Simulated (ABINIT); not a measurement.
# PbI2 (P-3m1): G0W0 in ABINIT against the plane-wave cutoff

Aim: move the plane-wave cutoff of a G0W0 run on PbI2 (P-3m1) over a wide range.

Main program and level: ABINIT 10.8.3; PBE and many-body steps on it, plane waves.

## (1) The structure

It takes space group P-3m1 (No. 164, trigonal). The conventional cell has a = 4.555 Å, b = 4.555 Å, c = 6.977 Å, α = 90.00°, β = 90.00°, γ = 120.00°. Nearest to Pb lie 6 I at 3.21 Å. Nearest to I lie 3 Pb at 3.21 Å. Farther neighbours and most contacts between anions are not listed.

The cell and positions come from the Crystallography Open Database and are kept as given unless a step says otherwise. Spin-orbit coupling is left out unless a step names it.

## (2) Empty states on the mesh, 3×3×2 mesh, 426 bands

This step: ABINIT 10.8.3; DFT, PBE, plane waves, norm-conserving pseudopotentials.

The sums over transitions need many empty states on a uniform mesh; this step solves for them.

Input file run.abi:

```
acell 3*1.0 Angstrom
rprim 
  4.554999999978 0.000000000005 0.000000000000
  -2.277499999993 3.944745714217 0.000000000000
  0.000000000000 0.000000000000 6.977000000000
ntypat 2
znucl 82 53
natom 3
typat 1 2 2
xred 
  0.000000000000 0.000000000000 0.000000000000
  0.333333333333 0.666666666667 0.265000000000
  0.666666666667 0.333333333333 0.735000000000
pp_dirpath "pseudos"
pseudos "Pb.upf, I.upf"
ecut 31
ngkpt 3 3 2
nshiftk 1
shiftk 0 0 0
kptopt 1
chksymbreak 0
iscf -2
irdden 1
istwfk *1
nband 426
nbdbuf 38
tolwfr 1e-09
nstep 60
prtvol 0
indata_prefix "in"
outdata_prefix "out"
tmpdata_prefix "tmp"
```

Run with:

```sh
> OMP_NUM_THREADS=1 mpirun -n 4 abinit run.abi > log
```

Numbers of over 12 decimals in the logs are rounded to 6 here.

The program printed:

```text
.Version 10.8.3 of ABINIT. v10.8.2 released Aug 2026.

 Symmetries : space group P-3 m 1 (#164); Bravais hP (primitive hexag.)
[... echo of the input left out ...]
== DATASET  1 ==================================================================
-   mpi_nproc: 4, omp_nthreads: 1 (-1 if OMP is not activated)

--- !DatasetInfo
iteration_state: {dtset: 1, }
dimensions: {natom: 3, nkpt: 6, mband: 426, nsppol: 1, nspinor: 1, nspden: 1, mpw: 7018, }
cutoff_energies: {ecut:  31.0, pawecutdg:  -1.0, }
[...]
4.38093    4.40790    4.41754    4.41754    4.41997    4.42829    4.43175    4.43176
   4.45761    4.45761    4.45862    4.45878    4.46495    4.47710    4.48480    4.48594
   4.50122    4.51353
 prteigrs : prtvol=0 or 1, do not print more k-points.

== END DATASET(S) ==============================================================
================================================================================

 -outvars: echo values of variables after computation  --------
            nband         426
             nkpt           6
          spgroup         164
 [... the other variables as echoed above ...]

 Calculation completed.
```

The job ended after 8.7 min (4 MPI ranks of Arm Neoverse V1, shared host; peak memory 0.6 GiB; 35 min of CPU time).

Numbers from this step:

```yaml
gap: 2.221 eV
k_of_the_valence_top: 0, 0, 0.5
k_of_the_conduction_bottom: 0, 0, 0.5
least_direct_gap: 2.221 eV
k_points_computed: 6
lowest_point_of_the_top_converged_band_above_the_valence_top: 113.8875 eV
```

On this mesh the gap is 2.221 eV.

The density comes from a self-consistent run that is not shown.

## (3) Empty states on the mesh, 3×3×2 mesh, 116 bands

run.abi: that of step 2 with these lines changed.

```diff
@@ -15,3 +15,3 @@
 pseudos "Pb.upf, I.upf"
-ecut 31
+ecut 19
 ngkpt 3 3 2
@@ -21,10 +21,10 @@
 chksymbreak 0
-iscf -2
 irdden 1
 istwfk *1
-nband 426
-nbdbuf 38
-tolwfr 1e-09
-nstep 60
+nband 116
 prtvol 0
+optdriver 6
+gwr_task "HDIAGO"
+paral_kgb 0
+occopt 1
 indata_prefix "in"
```

The program printed:

```text
[banner, memory and clock lines left out]
.Version 10.8.3 of ABINIT. v10.8.2 released Aug 2026.

 Symmetries : space group P-3 m 1 (#164); Bravais hP (primitive hexag.)
[... echo of the input left out ...]
== DATASET  1 ==================================================================
-   mpi_nproc: 4, omp_nthreads: 1 (-1 if OMP is not activated)

--- !DatasetInfo
iteration_state: {dtset: 1, }
dimensions: {natom: 3, nkpt: 6, mband: 116, nsppol: 1, nspinor: 1, nspden: 1, mpw: 3391, }
cutoff_energies: {ecut:  19.0, pawecutdg:  -1.0, }
[...]
Integrated=    2.8000E+01

 === KS gaps after direct diagonalization ===
 Direct band gap semiconductor
 Fundamental gap:     2.222 (eV)
   VBM:     1.300 (eV) at k: [ 0.0000E+00,  0.0000E+00,  5.0000E-01]
   CBM:     3.522 (eV) at k: [ 0.0000E+00,  0.0000E+00,  5.0000E-01]
 Direct gap:         2.222 (eV) at k: [ 0.0000E+00,  0.0000E+00,  5.0000E-01]

== END DATASET(S) ==============================================================

 -outvars: echo values of variables after computation  --------
           etotal      0.0000000000E+00
            nband         116
             nkpt           6
          spgroup         164
 [... the other variables as echoed above ...]

 Calculation completed.
```

The job ended after 57 s (4 MPI ranks; peak memory 2.6 GiB).

This step gave:

```
gap                                                           : 2.222 eV
k of the valence top                                          : 0, 0, 0.5
k of the conduction bottom                                    : 0, 0, 0.5
least direct gap                                              : 2.222 eV
k points computed                                             : 6
lowest point of the top converged band, above the valence top : 42.09 eV
```

On this mesh the gap is 2.222 eV.

## (4) Empty states on the mesh, 3×3×2 mesh, 118 bands

run.abi: that of step 3 with these lines changed.

```diff
@@ -15,3 +15,3 @@
 pseudos "Pb.upf, I.upf"
-ecut 19
+ecut 25
 ngkpt 3 3 2
@@ -21,10 +21,10 @@
 chksymbreak 0
+iscf -2
 irdden 1
 istwfk *1
-nband 116
+nband 118
+nbdbuf 10
+tolwfr 1e-09
+nstep 60
 prtvol 0
-optdriver 6
-gwr_task "HDIAGO"
-paral_kgb 0
-occopt 1
 indata_prefix "in"
```

The program printed:

```text
.Version 10.8.3 of ABINIT. v10.8.2 released Aug 2026.

 Symmetries : space group P-3 m 1 (#164); Bravais hP (primitive hexag.)
[... echo of the input left out ...]
== DATASET  1 ==================================================================
-   mpi_nproc: 4, omp_nthreads: 1 (-1 if OMP is not activated)

--- !DatasetInfo
iteration_state: {dtset: 1, }
dimensions: {natom: 3, nkpt: 6, mband: 118, nsppol: 1, nspinor: 1, nspden: 1, mpw: 5093, }
cutoff_energies: {ecut:  25.0, pawecutdg:  -1.0, }
[...]
1.49125    1.49128    1.49128    1.51387    1.52939    1.52939    1.56959    1.59769
   1.59769    1.64726    1.64726    1.65717    1.69565    1.70866    1.70866    1.71249
   1.74315    1.74315    1.75526    1.79335    1.79416    1.81160
 prteigrs : prtvol=0 or 1, do not print more k-points.

== END DATASET(S) ==============================================================
================================================================================

 -outvars: echo values of variables after computation  --------
            nband         118
             nkpt           6
          spgroup         164
 [... the other variables as echoed above ...]

 Calculation completed.
```

It took 42 s on 4 MPI ranks; peak memory 0.33 GiB.

Numbers from this step:

```yaml
gap: 2.221 eV
k_of_the_valence_top: 0, 0, 0.5
k_of_the_conduction_bottom: 0, 0, 0.5
least_direct_gap: 2.221 eV
k_points_computed: 6
lowest_point_of_the_top_converged_band_above_the_valence_top: 42.08 eV
```

On this mesh the gap is 2.221 eV.

## (5) Empty states on the mesh, 3×3×2 mesh, 118 bands

run.abi: that of step 4 with these lines changed.

```diff
@@ -15,3 +15,3 @@
 pseudos "Pb.upf, I.upf"
-ecut 25
+ecut 39
 ngkpt 3 3 2
```

The program printed:

```text
.Version 10.8.3 of ABINIT. v10.8.2 released Aug 2026.

 Symmetries : space group P-3 m 1 (#164); Bravais hP (primitive hexag.)
[... echo of the input left out ...]
== DATASET  1 ==================================================================
-   mpi_nproc: 4, omp_nthreads: 1 (-1 if OMP is not activated)

--- !DatasetInfo
iteration_state: {dtset: 1, }
dimensions: {natom: 3, nkpt: 6, mband: 118, nsppol: 1, nspinor: 1, nspden: 1, mpw: 9855, }
cutoff_energies: {ecut:  39.0, pawecutdg:  -1.0, }
[...]
1.49123    1.49125    1.49125    1.51388    1.52936    1.52936    1.56960    1.59752
   1.59752    1.64724    1.64724    1.65717    1.69560    1.70862    1.70862    1.71241
   1.74295    1.74295    1.75526    1.79293    1.79371    1.81150
 prteigrs : prtvol=0 or 1, do not print more k-points.

== END DATASET(S) ==============================================================
================================================================================

 -outvars: echo values of variables after computation  --------
            nband         118
             nkpt           6
          spgroup         164
 [... the other variables as echoed above ...]

 Calculation completed.
```

Elapsed: 79 s, on 4 MPI ranks; peak memory 0.45 GiB; 5.3 min of CPU time.

Numbers from this step:

```yaml
gap: 2.221 eV
k_of_the_valence_top: 0, 0, 0.5
k_of_the_conduction_bottom: 0, 0, 0.5
least_direct_gap: 2.221 eV
k_points_computed: 6
lowest_point_of_the_top_converged_band_above_the_valence_top: 42.08 eV
```

On this mesh the gap is 2.221 eV.

## (6) Screening, 3×3×2 mesh, 108 bands, screening to 130.6 eV

The RPA dielectric matrix is built and inverted for each q.

This step: RPA screening on PBE, plane waves, norm-conserving pseudopotentials.

run.abi: that of step 5 with these lines changed.

```diff
@@ -15,3 +15,3 @@
 pseudos "Pb.upf, I.upf"
-ecut 39
+ecut 19
 ngkpt 3 3 2
@@ -21,10 +21,11 @@
 chksymbreak 0
-iscf -2
-irdden 1
 istwfk *1
-nband 118
-nbdbuf 10
-tolwfr 1e-09
-nstep 60
-prtvol 0
+occopt 1
+irdwfk 1
+optdriver 3
+nband 108
+ecuteps 4.8
+inclvkb 2
+awtr 1
+symchi 1
 indata_prefix "in"
```

The program printed:

```text
.Version 10.8.3 of ABINIT. v10.8.2 released Aug 2026.

 Symmetries : space group P-3 m 1 (#164); Bravais hP (primitive hexag.)
[... echo of the input left out ...]
== DATASET  1 ==================================================================
-   mpi_nproc: 4, omp_nthreads: 1 (-1 if OMP is not activated)

--- !DatasetInfo
iteration_state: {dtset: 1, }
dimensions: {natom: 3, nkpt: 6, mband: 108, nsppol: 1, nspinor: 1, nspden: 1, mpw: 3391, }
cutoff_energies: {ecut:  19.0, pawecutdg:  -1.0, }
electrons: {nelect:   2.80000000E+01, charge:   0.00000000E+00, occopt:   1.00000000E+00, tsmear:   1.00000000E-02, }

 SCREENING: Calculation of the susceptibility and dielectric matrices

 Based on a program developped by R.W. Godby, V. Olevano, G. Onida, and L. Reining.
 Incorporated in ABINIT by V. Olevano, G.-M. Rignanese, and M. Torrent.
.Using double precision arithmetic ; gwpc =  8

[... cell and pseudopotentials left out ...]
--------------------------------------------------------------------------------

 ==== K-mesh for the wavefunctions ====
 Number of points in the irreducible wedge :     6
[... list of points left out ...]
 Together with 12 symmetry operations and time-reversal symmetry
 yields    18 points in the full Brillouin Zone.

 ==== Q-mesh for the screening function ====
 Number of points in the irreducible wedge :     6
[... list of points left out ...]
 Together with 12 symmetry operations and time-reversal symmetry
 yields    18 points in the full Brillouin Zone.

 setmesh: FFT mesh size selected  =    24x   24x   40
          total number of points  =        23040

 vcoul_init : cutoff-mode = AUXILIARY_FUNCTION
 q-points for optical limit:   1
     1)      0.000010    0.000020    0.000030

- screening: taking advantage of time-reversal symmetry
- Maximum band index for partially occupied states nbvw = 14
- Remaining bands to be divided among processors   nbcw = 94
- Number of bands treated by each node ~23

 Number of electrons calculated from density =   28.0000; Expected =   28.0000
 average of density, n =  0.033097
 r_s =    1.9322
 omega_plasma =   17.5488 [eV]

 calculating chi0 at frequencies [eV] :
  1    0.000000E+00    0.000000E+00
  2    0.000000E+00    1.754883E+01

--------------------------------------------------------------------------------
  q-point number  1        q = ( 0.000000, 0.000000, 0.000000) [r.l.u.]
--------------------------------------------------------------------------------
[... chi0 elements left out ...]
 For q-point:  0.000010 0.000020 0.000030
  dielectric constant =   6.1335
  dielectric constant without local fields =   7.6694

  Average fulfillment of the sum rule on Im[epsilon] for q-point    1 :     82.65  [%]
[... wings left out ...]
  q-point number  2        q = ( 0.333333, 0.000000, 0.000000) [r.l.u.]
--------------------------------------------------------------------------------
[... chi0 elements left out ...]
  Average fulfillment of the sum rule on Im[epsilon] for q-point    2 :     91.86  [%]

 [... 4 further q-points ...]
```

The job ended after 22 s (4 MPI ranks; peak memory 0.65 GiB).

Numbers from this step:

| Quantity | Value |
| --- | --- |
| ε∞ with local fields, on this mesh, along the program's q direction | 6.133 |
| the same without local fields | 7.669 |
| plasma frequency | 17.55 eV |
| plane waves in the screening matrix | 439 |

Local fields lower ε∞ by 20 %. On a Γ-centred mesh this coarse the value itself is usually too large, while a short band sum pulls it down.

## (7) 19 Ha

This step: G0W0 on PBE, plane waves, norm-conserving pseudopotentials.

run.abi: that of step 6 with these lines changed.

```diff
@@ -24,8 +24,17 @@
 irdwfk 1
-optdriver 3
+optdriver 4
 nband 108
+gwcalctyp 0
+ecutsigx 19
+symsigma 1
+nkptgw 2
+kptgw 
+  0.0000000000 0.0000000000 0.5000000000
+  0.0000000000 0.0000000000 0.0000000000
+bdgw 
+  12 17
+  12 17
 ecuteps 4.8
-inclvkb 2
-awtr 1
-symchi 1
+irdscr 1
+ppmodel 1
 indata_prefix "in"
```

The program printed:

```text
.Version 10.8.3 of ABINIT. v10.8.2 released Aug 2026.

 Symmetries : space group P-3 m 1 (#164); Bravais hP (primitive hexag.)
[... echo of the input left out ...]
== DATASET  1 ==================================================================
-   mpi_nproc: 4, omp_nthreads: 1 (-1 if OMP is not activated)

--- !DatasetInfo
iteration_state: {dtset: 1, }
dimensions: {natom: 3, nkpt: 6, mband: 108, nsppol: 1, nspinor: 1, nspden: 1, mpw: 3391, }
cutoff_energies: {ecut:  19.0, pawecutdg:  -1.0, }
electrons: {nelect:   2.80000000E+01, charge:   0.00000000E+00, occopt:   1.00000000E+00, tsmear:   1.00000000E-02, }

 SIGMA: Calculation of the GW corrections

 Based on a program developped by R.W. Godby, V. Olevano, G. Onida, and L. Reining.
 Incorporated in ABINIT by V. Olevano, G.-M. Rignanese, and M. Torrent.
.Using double precision arithmetic ; gwpc =  8

[... cell and pseudopotentials left out ...]
--------------------------------------------------------------------------------

 ==== K-mesh for the wavefunctions ====
 Number of points in the irreducible wedge :     6
[... list of points left out ...]
 Together with 12 symmetry operations and time-reversal symmetry
 yields    18 points in the full Brillouin Zone.

 ==== Q-mesh for screening function ====
 Number of points in the irreducible wedge :     6
[... list of points left out ...]
 Together with 12 symmetry operations and time-reversal symmetry
 yields    18 points in the full Brillouin Zone.

 vcoul_init : cutoff-mode = AUXILIARY_FUNCTION
 q-points for optical limit:   1
     1)      0.000010    0.000020    0.000030
 setmesh: FFT mesh size selected  =    30x   30x   54
          total number of points  =        48600

 Number of electrons calculated from density =   28.0000; Expected =   28.0000
 average of density, n =  0.033097
 r_s =    1.9322
 omega_plasma =   17.5488 [eV]

 === KS Band Gaps ===
  >>>> For spin  1
   Minimum direct gap =   2.2216 [eV], located at k-point      :   0.0000  0.0000  0.5000
   Fundamental gap    =   2.2216 [eV], Top of valence bands at :   0.0000  0.0000  0.5000
                                       Bottom of conduction at :   0.0000  0.0000  0.5000
 SIGMA fundamental parameters:
 PLASMON POLE MODEL  1
 number of plane-waves for SigmaX                 3391
 number of plane-waves for SigmaC and W            439
 number of plane-waves for wavefunctions          3391
 number of bands                                   108
 number of independent spin polarizations            1
 number of spinorial components                      1
 number of k-points in IBZ                           6
 number of q-points in IBZ                           6
 number of symmetry operations                      12
 number of k-points in BZ                           18
 number of q-points in BZ                           18
 number of frequencies for dSigma/dE                 9
 frequency step for dSigma/dE [eV]                0.25
 number of omega for Sigma on real axis              0
 max omega for Sigma on real axis  [eV]           0.00
 zcut for avoiding poles [eV]                     0.10

 EPSILON^-1 parameters (SCR file):
 dimension of the eps^-1 matrix on file            439
 dimension of the eps^-1 matrix used               439
 number of plane-waves for wavefunctions          3391
 number of bands                                   108
 number of q-points in IBZ                           6
 number of frequencies                               2
 number of real frequencies                          1
 number of imag frequencies                          1

 matrix elements of self-energy operator (all in [eV])

 Perturbative Calculation

--- !SelfEnergy_ee
iteration_state: {dtset: 1, }
kpoint     : [   0.000,    0.000,    0.500, ]
spin       : 1
KS_gap     :    2.222
QP_gap     :    2.798
Delta_QP_KS:    0.576
data: !SigmaeeData |
     Band     E0 <VxcDFT>   SigX SigC(E0)      Z dSigC/dE  Sig(E)    E-E0       E
       12   0.547 -11.449 -14.016   2.082   0.779  -0.284 -11.826  -0.377   0.169
       13   0.547 -11.449 -14.016   2.082   0.779  -0.284 -11.826  -0.377   0.169
       14   1.300 -11.858 -13.770   1.494   0.787  -0.270 -12.187  -0.330   0.971
       15   3.522  -8.926  -5.806  -2.816   0.811  -0.233  -8.679   0.247   3.769
       16   4.474 -10.004  -6.954  -2.677   0.804  -0.244  -9.704   0.300   4.774
       17   4.474 -10.004  -6.954  -2.677   0.804  -0.244  -9.704   0.300   4.774

--- !SelfEnergy_ee
iteration_state: {dtset: 1, }
kpoint     : [   0.000,    0.000,    0.000, ]
spin       : 1
KS_gap     :    3.168
QP_gap     :    3.859
Delta_QP_KS:    0.690
data: !SigmaeeData |
     Band     E0 <VxcDFT>   SigX SigC(E0)      Z dSigC/dE  Sig(E)    E-E0       E
[...]
15   3.764  -9.092  -5.929  -2.806   0.808  -0.238  -8.803   0.289   4.053
       16   4.664 -10.194  -7.069  -2.715   0.802  -0.247  -9.865   0.328   4.992
       17   4.664 -10.194  -7.069  -2.715   0.802  -0.247  -9.865   0.328   4.992

== END DATASET(S) ==============================================================
================================================================================

 -outvars: echo values of variables after computation  --------
           etotal      0.0000000000E+00
            nband         108
             nkpt           6
          spgroup         164
 [... the other variables as echoed above ...]

 Calculation completed.
```

Wall time 20 s (4 MPI ranks); peak memory 0.84 GiB.

Numbers from this step:

```
G0W0 gap on the points computed              : 2.798 eV
starting gap on the mesh                     : 2.222 eV
k of the valence top                         : 0, 0, 0.5
k of the conduction bottom                   : 0, 0, 0.5
Z at the valence top                         : 0.787
Z at the conduction bottom                   : 0.811
least direct G0W0 gap on the computed points : 2.798 eV
```

[end of part 1 of 2]

[Paths, hosts, dates, memory and timing lines, banners, echoed tables and standing remarks are left out of the program output.]

[Logs are printed without paths, hosts, clocks, repeated set-up lines and the standing remarks that a program may print on its own settings, such as how far it seeks lower states.]

[Runs of the session that timed out or met a known fault of the program may be left out.]

[Hosts, paths, dates, database ids (printed as entryN), source tags and the programs' standing remarks are cut or masked in the printed files.]

[G0W0 gaps are taken among the corrected bands and points alone; a level outside them can change the order at an edge.]

[Where the unnamed code stands beside ABINIT at settings called matched, ABINIT's density can come from a denser mesh and the files from another edition; pairs whose starting gaps differed by over 0.03 eV were left out, so agreement reads better than it is.]
